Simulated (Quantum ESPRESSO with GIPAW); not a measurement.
# Octahedral tilting in SrZrO3 seen by 91Zr: the anisotropy

Starting from the cubic perovskite, neighbouring octahedra are turned by θ about [001] in opposite senses, in all three directions (tilt system a⁰a⁰c⁻). The cell and the cations are held, so the in-plane bonds lengthen as 1/cos θ. GIPAW with PBEsol and plane-wave PAW files from pslibrary 1.0.0 recipes (Zr spn, Sr spn, O n), cutoffs 55 and 330 Ry, a 5×5×5 mesh in every shielding run (Quantum ESPRESSO with GIPAW, a patched development version), without spin-orbit coupling. The atoms are held where the series puts them. The cells were built for this series from an entry of the Crystallography Open Database, taken as a prototype, and need not be stable phases. σ∥ is along the axis of the site, [001].

One member of the series, SrZrO3 (I4/mcm) at 6 °, as used in the shielding run:

```
Zr Sr O
1.0
     0.00000    4.12000    4.12000
     4.12000    0.00000    4.12000
     4.12000    4.12000    0.00000
Zr Sr O
2 2 6
Direct
  0.00000 0.00000 0.00000
  0.50000 0.50000 0.50000
  0.25000 0.25000 0.25000
  0.75000 0.75000 0.75000
  0.77628 0.22372 0.27628
  0.27628 0.72372 0.22372
  0.25000 0.25000 0.75000
  0.22372 0.77628 0.72372
  0.72372 0.27628 0.77628
  0.75000 0.75000 0.25000
```

```
angle θ (°)  θ² (deg²)  mean bond at Zr (Å)  σ∥ − σ⊥ of Zr (ppm)
          0       0.00               2.0600                 0.00
        1.5       2.25               2.0605                 0.50
          3       9.00               2.0619                 1.93
        4.5      20.25               2.0642                 4.45
          6      36.00               2.0676                    ?
        7.5      56.25               2.0719                13.12
          9      81.00               2.0771                19.25
       10.5     110.25               2.0834                26.34
         12     144.00               2.0907                34.01
```

**Task.** Fit σ∥ − σ⊥ of Zr against x, the square of the angle in deg²; judge whether a straight line is enough, and predict the withheld row (x = 36.00 deg²).

1. The 8 known rows give Σx = 423.00, Σy = 99.60, Σx² = 43112.2500 and Σxy = 10207.2825.

2. Slope b = (nΣxy − ΣxΣy)/(nΣx² − (Σx)²) = 0.23816 and intercept a = (Σy − bΣx)/n = -0.142800 ppm.

3. Residuals y − a − bx, in the order of the table: +0.14, +0.11, -0.07, -0.23, -0.13, +0.10, +0.23, -0.14 ppm; r.m.s. 0.15 ppm, R² = 1.000. Their r.m.s. is under 0.5 % of the range, so a line is enough, whatever slight bend remains.

4. At x = 36.00 deg², inside the fitted range, the line gives 8.43 ppm.

5. The run gives 8.18 ppm. The line misses by +0.25 ppm; that is within twice the r.m.s. of the fit.

On the line the σ∥ − σ⊥ of Zr rises by 2.4 ppm for 10 deg² of θ². Turning by −θ gives the same structure shifted by one cell, so a mean over an element is even in θ: hence the fit against θ². At x = 0 the site is cubic and the anisotropy vanishes, which a free intercept need not respect. The tensors are without the macroscopic shape term.

Wall times in the study that this comes from, which may hold more runs than are used here (PBEsol, SrZrO3, 10 atoms, cutoff 55 Ry), on shared hosts:

| program | run | k-mesh | hardware | runs | wall time |
| --- | --- | --- | --- | --- | --- |
| Quantum ESPRESSO's pw.x | SCF | 4×4×4 | 4 MPI ranks of AMD EPYC (Zen 3) | 2 | 3.5 to 4 min each |
| Quantum ESPRESSO's pw.x | SCF | 5×5×5 | 4 MPI ranks of AMD EPYC (Zen 3) | 2 | 6.1 to 7.6 min each |
| Quantum ESPRESSO's gipaw.x | NMR shieldings | 5×5×5 | 4 MPI ranks of AMD EPYC (Zen 3) | 2 | 40 min each |
| Quantum ESPRESSO's pw.x | SCF | 4×4×4 | 4 MPI ranks of Arm Neoverse V1 | 5 | 1.8 to 3.4 min each |
| Quantum ESPRESSO's pw.x | SCF | 5×5×5 | 4 MPI ranks of Arm Neoverse V1 | 5 | 2.5 to 4.6 min each |
| Quantum ESPRESSO's gipaw.x | NMR shieldings | 5×5×5 | 4 MPI ranks of Arm Neoverse V1 | 5 | 14 to 26 min each |
| Quantum ESPRESSO's pw.x | SCF | 4×4×4 | 4 MPI ranks of AMD EPYC 7B13 (Zen 3) | 1 | 1.8 min |
| Quantum ESPRESSO's pw.x | SCF | 5×5×5 | 4 MPI ranks of AMD EPYC 7B13 (Zen 3) | 1 | 3.4 min |
| Quantum ESPRESSO's gipaw.x | NMR shieldings | 5×5×5 | 4 MPI ranks of AMD EPYC 7B13 (Zen 3) | 1 | 15 min |
| Quantum ESPRESSO's pw.x | SCF | 4×4×4 | 4 MPI ranks of Arm Neoverse V2 | 1 | 1.8 min |
| Quantum ESPRESSO's pw.x | SCF | 5×5×5 | 4 MPI ranks of Arm Neoverse V2 | 1 | 4.5 min |
| Quantum ESPRESSO's gipaw.x | NMR shieldings | 5×5×5 | 4 MPI ranks of Arm Neoverse V2 | 1 | 20 min |

Each time is that of one step. Some steps read the files of earlier runs, which need not all be listed here.

[Logs are printed without paths, hosts, clocks, repeated set-up lines and the standing remarks that a program may print on its own settings, such as how far it seeks lower states.]

[Hosts, paths, dates, database ids (printed as entryN), source tags and the programs' standing remarks are cut or masked in the printed files.]

[This study's Quantum ESPRESSO runs used a patched development version (8.0dev).]
